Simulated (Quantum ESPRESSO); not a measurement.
**Magnetic state of ZnCr2Se4 from several starts**

Does ZnCr2Se4 prefer parallel or opposed moments?

Method: PBE with U = 3.5 eV on Cr d (ortho-atomic projectors); plane waves with GBRV 1.5 PBE potentials, no spin-orbit coupling, in Quantum ESPRESSO 7.5.

Report form: the programs' logs are mostly left out.

## (1) The starting structure

Symmetry: Fd-3m, No. 227, cubic system. Conventional cell: a = 10.440 Å, b = 10.440 Å, c = 10.440 Å, α = 90.00°, β = 90.00°, γ = 90.00°. Nearest to Zn lie 4 Se at 2.44 Å. Cr has 6 Se at 2.51 Å nearest. Se has 1 Zn at 2.44 Å and 3 Cr at 2.51 Å nearest. Farther neighbours and most contacts between anions are not listed.

The cell comes from the Crystallography Open Database.

## (2) Start 1: ferro ++++

The signs are those of the starting moments on the seeded atoms, the atoms that are given a moment.

Input file pw.in:

```
&CONTROL
  calculation = 'scf'
  prefix = 'pwscf'
  outdir = './tmp'
  pseudo_dir = './pseudo'
  disk_io = 'nowf'
  tprnfor = .true.
  tstress = .true.
/
&SYSTEM
  ibrav = 0
  celldm(1) = 8
  nat = 14
  ntyp = 3
  ecutwfc = 40
  ecutrho = 280
  nbnd = 97
  occupations = 'smearing'
  smearing = 'fd'
  degauss = 0.00367493
  nspin = 2
  starting_magnetization(1) = 0
  starting_magnetization(2) = 0.2143
  starting_magnetization(3) = 0
/
&ELECTRONS
  conv_thr = 2.8d-08
  electron_maxstep = 150
  mixing_beta = 0.3
/
ATOMIC_SPECIES
Zn     65.3800 zn_pbe_v1.uspp.F.UPF
Cr     51.9961 cr_pbe_v1.5.uspp.F.UPF
Se     78.9710 se_pbe_v1.uspp.F.UPF
CELL_PARAMETERS alat
   0.0000000000000    1.2330462963183    1.2330462963183
   1.2330462963183    0.0000000000000    1.2330462963183
   1.2330462963183    1.2330462963183    0.0000000000000
ATOMIC_POSITIONS crystal
Zn      0.0000000000    0.0000000000    0.0000000000
Zn      0.2500000000    0.2500000000    0.2500000000
Cr      0.6250000000    0.6250000000    0.6250000000
Cr      0.1250000000    0.6250000000    0.6250000000
Cr      0.6250000000    0.6250000000    0.1250000000
Cr      0.6250000000    0.1250000000    0.6250000000
Se      0.3849000000    0.3849000000    0.3849000000
Se      0.4047000000    0.8651000000    0.8651000000
Se      0.3849000000    0.3849000000    0.8453000000
Se      0.8651000000    0.4047000000    0.8651000000
Se      0.8453000000    0.3849000000    0.3849000000
Se      0.8651000000    0.8651000000    0.8651000000
Se      0.3849000000    0.8453000000    0.3849000000
Se      0.8651000000    0.8651000000    0.4047000000
K_POINTS automatic
6 6 6 0 0 0
HUBBARD {ortho-atomic}
U Cr-3d 3.5000
```

On the command line:

```bash
> OMP_NUM_THREADS=1 mpirun -n 4 pw.x -nk 4 -in pw.in > pw.out
```

Wall time 9.2 min (4 MPI ranks of Intel Xeon at 2.70GHz, shared host); peak memory 1.8 GiB.

Spin moment in the atom's sphere by atom:

```csv
atom,spin moment in the atom's sphere (μB)
Zn1,0.00
Zn2,0.00
Cr3,3.08
Cr4,3.08
Cr5,3.08
Cr6,3.08
Se7,-0.14
Se8,-0.14
Se9,-0.14
Se10,-0.14
Se11,-0.14
Se12,-0.14
Se13,-0.14
Se14,-0.14
```

Numbers from this step:

```
smearing term TS       : 4.01e-4 eV
pressure               : 6.241 GPa
magnetization          : 12 μB
absolute magnetization : 15.56 μB
final state            : ferromagnetic
```

Spin density in the ac plane at fractional y = 0.385, with atoms of Se within 0.2 Å of it.

Values in units of 1e-2 e/Å³, 11 rows by 16 columns, each cell a mean:
```
-1.2 -0.3 -0.5 -1.5 -1.9 -0.5 -1.3 -1.8 -0.7 -0.2 -0.9 -2.9 -4.0 -2.3 -3.2 -3.3
-2.2 -0.1  0.5 -0.7 -3.2 -2.4 -7.0 -2.8 -2.5 -0.2  0.5 -0.7 -2.9 -3.0 -4.0 -2.8
-2.2  0.3  2.0  1.9 -0.4 -2.9 -3.0 -3.3 -3.4 -0.5  1.8  2.0  0.3 -2.0 -3.4 -3.9
-1.3  0.0  1.5  2.4  1.7  0.2 -1.0 -1.4 -1.1 -0.2  1.3  2.3  1.9  0.6 -0.9 -1.7
-0.3 -0.2  0.0 -0.1 -0.5 -0.8 -0.3  0.7  1.3  0.9  0.1 -0.5 -0.6 -0.4 -0.2 -0.3
-0.3 -0.2 -0.5 -1.6 -3.5 -3.3 -3.1 -1.6  0.7  1.2 -0.3 -2.8 -3.7 -3.1 -2.5 -1.0
-0.5 -0.1 -0.2 -0.7 -1.7 -1.4 -6.9 -3.1 -2.2 -0.1 -0.2 -2.5 -2.9 -6.6 -2.2 -1.4
-0.4  0.0  0.1  0.0 -0.3 -0.5 -1.4 -2.8 -3.4 -0.6  1.0  0.2 -2.4 -3.2 -1.8 -1.0
-0.5  0.0  0.1  0.2  0.1 -0.1 -0.8 -1.8 -1.7 -0.1  1.9  2.7  1.3 -0.7 -1.9 -1.5
-0.3 -0.1  0.0  0.1  0.1  0.0 -0.1 -0.3 -0.4 -0.1  0.7  1.5  1.5  0.7 -0.1 -0.4
-0.3 -0.2 -0.3 -0.4 -0.3 -0.3 -0.4 -0.3 -0.2 -0.3 -0.7 -1.3 -1.6 -1.7 -1.4 -0.8
```
Columns run along a (7.4 Å), rows up along c (7.4 Å). Atoms in or near the plane, at fractional coordinates: Se at (0.38, 0.38), Se at (0.38, 0.85), Se at (0.87, 0.87), Se at (0.85, 0.38).

Valence density in the ac plane at fractional y = 0.385, with atoms of Se within 0.2 Å of it. It is the smooth field of the valence electrons, not physical close to the nuclei.

Ten steps, logarithmic in the rise over the least value, from '0' (0.0 e/Å³) to '9' (2.2 e/Å³), each cell a mean:
```
311357777641125677775
532357767764224676677
643357779675324677967
753346779676433577767
754335676677533457777
654333567776543345666
443333445665443333445
222334444444434433222
011345554333344554321
001356766433345676541
101357777653346777764
321357756764346766676
533357779676445769977
654446777576544677767
655555677777544567777
655676567776543356777
545677545555433334555
334566543333333333333
112455543111123443321
001345553200124555431
101356665310024677653
```
Columns run along a (7.4 Å), rows up along c (7.4 Å). Atoms in or near the plane, at fractional coordinates: Se at (0.38, 0.38), Se at (0.38, 0.85), Se at (0.87, 0.87), Se at (0.85, 0.38).

## (3) Start 2: antiferro ++−−

Changes to pw.in since step 2:

```diff
@@ -13,6 +13,6 @@
   nat = 14
-  ntyp = 3
+  ntyp = 4
   ecutwfc = 40
   ecutrho = 280
-  nbnd = 97
+  nbnd = 91
   occupations = 'smearing'
@@ -23,3 +23,4 @@
   starting_magnetization(2) = 0.2143
-  starting_magnetization(3) = 0
+  starting_magnetization(3) = -0.2143
+  starting_magnetization(4) = 0
 /
@@ -32,3 +33,4 @@
 Zn     65.3800 zn_pbe_v1.uspp.F.UPF
-Cr     51.9961 cr_pbe_v1.5.uspp.F.UPF
+Cr1    51.9961 cr_pbe_v1.5.uspp.F.UPF
+Cr2    51.9961 cr_pbe_v1.5.uspp.F.UPF
 Se     78.9710 se_pbe_v1.uspp.F.UPF
@@ -41,6 +43,6 @@
 Zn      0.2500000000    0.2500000000    0.2500000000
-Cr      0.6250000000    0.6250000000    0.6250000000
-Cr      0.1250000000    0.6250000000    0.6250000000
-Cr      0.6250000000    0.6250000000    0.1250000000
-Cr      0.6250000000    0.1250000000    0.6250000000
+Cr1     0.6250000000    0.6250000000    0.6250000000
+Cr1     0.1250000000    0.6250000000    0.6250000000
+Cr2     0.6250000000    0.6250000000    0.1250000000
+Cr2     0.6250000000    0.1250000000    0.6250000000
 Se      0.3849000000    0.3849000000    0.3849000000
@@ -56,2 +58,3 @@
 HUBBARD {ortho-atomic}
-U Cr-3d 3.5000
+U Cr1-3d 3.5000
+U Cr2-3d 3.5000
```

Run time: 25 min. Hardware: 4 MPI ranks; peak memory 2.6 GiB.

Spin moment in the atom's sphere by atom:

```csv
atom,spin moment in the atom's sphere (μB)
Zn1,0.00
Zn2,0.00
Cr3,3.03
Cr4,3.03
Cr5,-3.03
Cr6,-3.03
Se7,0.04
Se8,0.04
Se9,-0.04
Se10,-0.04
Se11,0.04
Se12,0.04
Se13,-0.04
Se14,-0.04
```

Read from the output:

| Property | Result |
| --- | --- |
| smearing term TS | 1.58e-4 eV |
| pressure | 6.292 GPa |
| magnetization | 0 μB |
| absolute magnetization | 14.80 μB |
| final state | antiferromagnetic |

Spin density in the ac plane at fractional y = 0.385, with atoms of Se within 0.2 Å of it.

Ten even steps from '0' (-4.14 × 1e-2 e/Å³) to '9' (4.28 × 1e-2 e/Å³), each cell a mean:
```
444434664334443368743
244421354123443125531
134430132202444102130
135542032302455311341
345765335533467643354
456787545654568765445
556787655555567876555
555666654434456666555
455555554333345555555
444443334432344433444
444443124543345521244
555554345775456754345
555555558797556987755
655555656698545797656
555555555577533577555
555445555555432245554
444444444444421124444
444555544444432223444
444555554444443334444
444455554444444555444
444445664444444578644
```
Columns run along a (7.4 Å), rows up along c (7.4 Å). Atoms in or near the plane, at fractional coordinates: Se at (0.38, 0.38), Se at (0.38, 0.85), Se at (0.87, 0.87), Se at (0.85, 0.38).

Valence density in the ac plane at fractional y = 0.385, with atoms of Se within 0.2 Å of it. It is the smooth field of the valence electrons, not physical close to the nuclei.

Values in e/Å³, 11 rows by 16 columns, each cell a mean:
```
0.2 0.1 0.1 0.3 0.7 0.7 0.6 0.4 0.1 0.1 0.1 0.4 0.7 0.6 0.6 0.5
0.5 0.2 0.1 0.3 0.7 0.6 1.5 0.6 0.5 0.2 0.1 0.3 0.6 0.7 0.9 0.6
0.5 0.2 0.1 0.1 0.3 0.6 0.6 0.7 0.7 0.3 0.1 0.1 0.3 0.5 0.6 0.7
0.2 0.1 0.1 0.1 0.1 0.2 0.3 0.4 0.3 0.2 0.1 0.1 0.1 0.1 0.2 0.2
0.0 0.1 0.1 0.2 0.3 0.3 0.2 0.2 0.1 0.1 0.2 0.3 0.3 0.2 0.1 0.1
0.1 0.0 0.1 0.3 0.7 0.7 0.6 0.4 0.2 0.1 0.3 0.6 0.7 0.6 0.5 0.2
0.3 0.1 0.1 0.3 0.7 0.5 1.4 0.6 0.5 0.2 0.2 0.5 0.6 1.4 0.7 0.6
0.5 0.3 0.3 0.3 0.4 0.7 0.6 0.7 0.7 0.3 0.2 0.2 0.6 0.7 0.6 0.8
0.3 0.2 0.4 0.7 0.4 0.3 0.3 0.4 0.4 0.2 0.1 0.1 0.2 0.3 0.4 0.4
0.1 0.1 0.2 0.3 0.4 0.2 0.1 0.1 0.1 0.1 0.1 0.1 0.1 0.1 0.1 0.1
0.0 0.0 0.1 0.2 0.4 0.4 0.2 0.1 0.0 0.0 0.1 0.3 0.5 0.5 0.3 0.1
```
Columns run along a (7.4 Å), rows up along c (7.4 Å). Atoms in or near the plane, at fractional coordinates: Se at (0.38, 0.38), Se at (0.38, 0.85), Se at (0.87, 0.87), Se at (0.85, 0.38).

## (4) Run 3 (ferri +++−)

Changes to pw.in since step 3:

```diff
@@ -16,3 +16,3 @@
   ecutrho = 280
-  nbnd = 91
+  nbnd = 94
   occupations = 'smearing'
@@ -45,3 +45,3 @@
 Cr1     0.1250000000    0.6250000000    0.6250000000
-Cr2     0.6250000000    0.6250000000    0.1250000000
+Cr1     0.6250000000    0.6250000000    0.1250000000
 Cr2     0.6250000000    0.1250000000    0.6250000000
```

Wall time 17 min (4 MPI ranks); peak memory 2.2 GiB.

Spin moment in the atom's sphere by atom:

```csv
atom,spin moment in the atom's sphere (μB)
Zn1,0.00
Zn2,0.00
Cr3,3.05
Cr4,3.05
Cr5,3.05
Cr6,-3.00
Se7,-0.05
Se8,-0.05
Se9,-0.05
Se10,-0.14
Se11,-0.05
Se12,-0.05
Se13,-0.14
Se14,-0.05
```

Read from the output:

```
smearing term TS       : 2.07e-4 eV
pressure               : 6.235 GPa
magnetization          : 6 μB
absolute magnetization : 14.99 μB
final state            : ferrimagnetic
```

## (5) The states side by side

An order is kept where moments of 0.15 μB or more survive with the typed signs; meshes match where a doubled cell samples the same k points as the first cell.

Ferrimagnetic means that a moment over 0.15 μB on a transition or rare-earth metal, induced ones included, opposes the net moment. Orders:

```csv
start,final state,typed order kept,energy over the lowest (meV a seeded atom),largest site moment (μB),net moment (μB a cell of the first run),mesh matched,CPU time (s)
ferro ++++,ferromagnetic,yes,0,3.078,12,yes,2216
antiferro ++--,antiferromagnetic,yes,53.01,3.027,0,yes,5991
ferri +++-,ferrimagnetic,yes,39.81,3.052,6,yes,4018
```

## (6) Occupations of the corrected shells in the lowest state

Occupations of the Hubbard shells:

```csv
block,type,shell,spin,electrons,occupation numbers
3,Cr,3d,up,3.924,0.497 0.497 0.971 0.979 0.979
3,Cr,3d,down,0.5034,0.032 0.034 0.034 0.201 0.201
4,Cr,3d,up,3.924,0.497 0.497 0.971 0.979 0.979
4,Cr,3d,down,0.5034,0.032 0.034 0.034 0.201 0.201
5,Cr,3d,up,3.924,0.497 0.497 0.971 0.979 0.979
5,Cr,3d,down,0.5034,0.032 0.034 0.034 0.201 0.201
6,Cr,3d,up,3.924,0.497 0.497 0.971 0.979 0.979
6,Cr,3d,down,0.5034,0.032 0.034 0.034 0.201 0.201
```

## (7) Outcome

- lowest state found: ferromagnetic (from ferro ++++)
- largest site moment: 3.08 μB
- next state with moments: ferrimagnetic, 39.8 meV a seeded atom higher

**Reading.** Only these 3 starts were compared; other wavevectors, canted and longer-period orders were not.

[Logs and program files are shortened in this print: banners, set-up blocks, solver, clock and traceback lines can be left out without a mark of their own.]

[Logs are printed without paths, hosts, clocks, repeated set-up lines and the standing remarks that a program may print on its own settings, such as how far it seeks lower states.]

[Hosts, paths, dates, database ids (printed as entryN), source tags and the programs' standing remarks are cut or masked in the printed files.]

[Where a cell is said to come from a database of computed structures, the database is the Materials Project.]
